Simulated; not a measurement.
# Hf_Ca in CaO (Fm-3m): charge-transition levels and formation energies, part 2 of 2

Charge states of Hf_Ca in CaO (Fm-3m), set against the band edges. Model: a cell of 54 host atoms with 1 Ca taken out and 1 Hf put in.

Place-levels on r2SCAN runs: charge-transition levels and formation energies with image-charge correction and potential alignment at the atomic sites; PAW set soft_1.

So far: The starting structure; The runs of each charge state; Levels against the band edges, r2SCAN.

## Step 3: Levels against the band edges, r2SCAN (continued)

Levels between the charges placed, in eV above the valence top:

```
        gap (eV)  (+2/+1)  (+1/0)  (0/−1)
r2SCAN      4.20     4.01    4.21    4.26
```

Corrections by state:

```
charge  moment (μB)  image terms and alignment (eV)  band filling (eV)  ε used  over the lowest of its charge, as the program ranks them, band filling apart (eV)
    +2          0.0                           1.086                  -   16.67                                                                              0.000
    +1          1.0                           0.446                  -   16.67                                                                              0.000
     0          0.0                           0.000                  -       -                                                                              0.000
    −1          1.0                          -0.213             -0.419   16.67                                                                              0.000
     0          2.0                           0.000                  -       -                                                                              0.261
```

The charged structures listed were also run neutral, and place-levels reads from each pair, by the potential or the spins, how wide the charge is by which they differ; that can be the carrier of either run.

```
charge  rms radius (Å)  spread where it is widest against the cell (Å)  wide from (Å)  reading
    +2             6.3                                            3.66           1.44     wide
    +1             5.9                                            3.43           1.44     wide
    −1             2.9                                            1.73           1.44     wide
```

The neutral runs of these pairs need not share the spin of the lowest neutral state, and very wide values only mean spread over the cell.

From the program's caveats on the states, each cut to its opening words:

- charge +2: it parts from the run at its places by a charge that spreads by about 3.7 Å along one vector (1.4 Å or more is wide), by its potential at epsilon 3.85, taken [...]
- charge +2, +1 (1 μB), 0, −1 (1 μB), 0 (2 μB): its alignment with the host at atomic sites is doubtful: the cell is too small to show whether the defect's potential has decayed: take a larger one
- charge +1 (1 μB): how wide its charge is, is not read beside other atoms or cores, and a band state would take no correction
- charge +1 (1 μB): its moments are held at its close (magnetization.spin_locking), by a field of 0.065 eV a Bohr magneton, and its energy and levels are of the state that this [...]
- charge +1 (1 μB), −1 (1 μB), 0 (2 μB): flagged: stability check not made
- charge −1 (1 μB): it parts from the run at its places by a charge that spreads by about 1.7 Å along one vector (1.4 Å or more is wide), by the spins about the atoms, where the [...]
- charge −1 (1 μB): a band-filling correction moves a carrier to the host's band edge, which changes its energy by -0.419 eV
- charge −1 (1 μB): its moments are held at its close (magnetization.spin_locking), by a field of 0.068 eV a Bohr magneton, and its energy and levels are of the state that this [...]
- charge 0 (2 μB): its moments are held at its close (magnetization.spin_locking), by a field of 0.221 eV a Bohr magneton, and its energy and levels are of the state that this [...]

The host's formation energy from the elements is -3.216 eV per atom; it sets how far the chemical potentials can move.

Limit set by the element alone; other compounds of these elements are not counted. Chemical potentials from the elements' reference states: Ca 0.00 eV, O -6.43 eV, Hf 0.00 eV. Formation energy by charge state (Ca-rich; gap 4.20 eV):

| charge | at valence top (eV) | at conduction bottom (eV) | correction included (eV) |
| --- | --- | --- | --- |
| +2 | -5.76 | 2.63 | 1.09 |
| +1 | -1.75 | 2.45 | 0.45 |
| 0 | 2.46 | 2.46 | 0.00 |
| −1 | 6.73 | 2.53 | -0.63 |

(Fermi level (eV), lowest formation energy (eV)): (0.00, -5.76), (0.38, -5.00), (0.76, -4.24), (1.14, -3.47), (1.53, -2.71), (1.91, -1.95), (2.29, -1.18), (2.67, -0.42), (3.05, 0.35), (3.43, 1.11), (3.82, 1.87), (4.20, 2.45)

Limit set by the element alone; other compounds of these elements are not counted. Chemical potentials from the elements' reference states: O 0.00 eV, Ca -6.43 eV, Hf 0.00 eV. Formation energies (O-rich), with the Fermi level at the valence top and at the conduction bottom (gap 4.20 eV):

| charge | at valence top (eV) | at conduction bottom (eV) | correction included (eV) |
| --- | --- | --- | --- |
| +2 | -12.19 | -3.80 | 1.09 |
| +1 | -8.18 | -3.98 | 0.45 |
| 0 | -3.97 | -3.97 | 0.00 |
| −1 | 0.29 | -3.90 | -0.63 |

(Fermi level (eV), lowest formation energy (eV)): (0.00, -12.19), (0.38, -11.43), (0.76, -10.67), (1.14, -9.91), (1.53, -9.14), (1.91, -8.38), (2.29, -7.61), (2.67, -6.85), (3.05, -6.09), (3.43, -5.32), (3.82, -4.56), (4.20, -3.98)

## Step 4: The same at the relaxations' own k-points

The relaxations' own energies give the levels at their sampling, for comparison.

File levels.relax_mesh.yaml:

```yaml
host:
  run: host.relax.run
states: [qm1_M1.relax.run, q0.relax.run, qp1_M1.relax.run, qp2.relax.run, q0_M2.relax.run]
chemical_potentials:
  Ca:
    energy: -1821.671293
    dataset: <sha256 of the dataset>
  Hf:
    energy: -15733.791958
    dataset: "<sha256 of the dataset>"
```

Run with:

```sh
dft place-levels levels.relax_mesh.yaml -- --threads 4 --pin off --max-ram 15073MiB
```

Log:

```text
(+2/+1) 4.101 eV above the valence edge, 0.082 eV under the conduction edge
(+1/0) 4.271 eV above the valence edge, in the conduction band
[...]
formation energy of charge +2: -5.751 eV with the Fermi level at the valence edge
formation energy of charge +1: -1.650 eV with the Fermi level at the valence edge
formation energy of charge 0: +2.621 eV with the Fermi level at the valence edge
formation energy of charge -1: +6.919 eV with the Fermi level at the valence edge
  edges by r2scan, gap 4.183 eV; the host is sampled to repeats of 10.17 Å
[... the lines on each state left out ...]
```

Run time: 0.13 s. Hardware: 4 threads of Arm Neoverse V2, shared host.

Levels between neighbouring charges, in eV above the valence top:

|  | gap (eV) | (+2/+1) | (+1/0) | (0/−1) |
| --- | --- | --- | --- | --- |
| one point at (¼, ¼, ¼) | 4.18 | 4.10 | 4.27 | 4.30 |
| a 2×2×2 shifted mesh | 4.20 | 4.01 | 4.21 | 4.26 |

Going from one point at (¼, ¼, ¼) to a 2×2×2 shifted mesh moves the levels that carry no band-filling term by up to 0.09 eV and formation energies against the elements by up to 0.19 eV; band-filling terms, which differ between samplings, are in these energies.

## Step 5: Results

| Item | Value |
| --- | --- |
| gap of the host | 4.20 eV (r2SCAN) |
| level (plus 2/plus 1) | 4.01 eV above the valence top |
| level (plus 1/0) | 4.21 eV above the valence top, past the conduction bottom |
| level (0/minus 1) | 4.26 eV above the valence top, past the conduction bottom (4.68 eV above the valence top without the band-filling term) |
| lowest of the charges placed, just above the valence top (0.02 eV) | +2 |
| lowest of the charges placed, just below the conduction bottom (0.02 eV) | +1 |
| lowest formation energy at mid-gap of the charges run, Ca-rich | -1.56 eV |
| lowest formation energy at mid-gap of the charges run, O-rich | -8.00 eV |
| standing of these levels | doubtful, see below |

Of the charges placed (−1, 0, +1 and +2), the lowest changes at 4.01 eV (+2/+1) above the valence top, in a gap of 4.20 eV. A neutral run at a charged structure lies 0.02 eV below the neutral state placed. Unless it holds a band carrier, charge 0 isn't at its lowest here, and with that energy the steps would read (+1/0) 4.19 eV and (0/−1) 4.28 eV, which can change which charges are lowest. (+2/+1) lies nearer to a band edge than the share of the finite-size correction in it (0.64 eV), and that correction holds for a localised charge alone. (+1/0) lies 0.02 eV from a band edge, less than the doubt on such levels. Charges above +2 were not placed, so these runs say nothing of levels that involve them. States placed: +2 at 0 μB; +1 at 1 μB; 0 at 0 μB and 2 μB; −1 at 1 μB. Other spin states or structures, where not listed, weren't placed. The program finds carriers beyond a band edge of the host and adds a band-filling term at charge −1 (-0.42 eV); steps to such a charge show no bound level, and a defect level inside a band would be read the same way. Hf is taken at its element; compounds, which aren't counted here, bound the chemical potentials and would shift these formation energies. The lowest formation energy (O-rich) is negative across the gap, so the defect would form by itself: these chemical potentials lie beyond what competing compounds allow, or the host is unstable against it. Going from one point at (¼, ¼, ¼) to a 2×2×2 shifted mesh moves the levels that carry no band-filling term by up to 0.09 eV and formation energies against the elements by up to 0.19 eV; band-filling terms, which differ between samplings, are in these energies. The program doubts the alignment of potentials for at least one state, a sign that the cell is small. Limits: r2SCAN makes the gap too small and tends to spread out bound carriers; where a gas molecule sets a chemical potential or the host's formation energy, its binding is uncorrected; spin–orbit coupling, which can matter with heavy atoms, is left out; force components of up to 0.36 eV/Å remain in a run at the final settings.

[Logs are printed without paths, hosts, clocks, repeated set-up lines and the standing remarks that a program may print on its own settings, such as how far it seeks lower states.]

[Hosts, paths, dates, database ids (printed as entryN), source tags and the programs' standing remarks are cut or masked in the printed files.]

[Where a table of states has a column of steps, it counts the stored structures, which are thinned; the runs took as many ionic steps or more.]

[A defect's name tells the site on which it was built; relaxed atoms can leave that site.]

[For some hosts the program warned that the k-mesh of the response run may be too coarse for force constants and the static dielectric constant; such warnings are not shown here.]
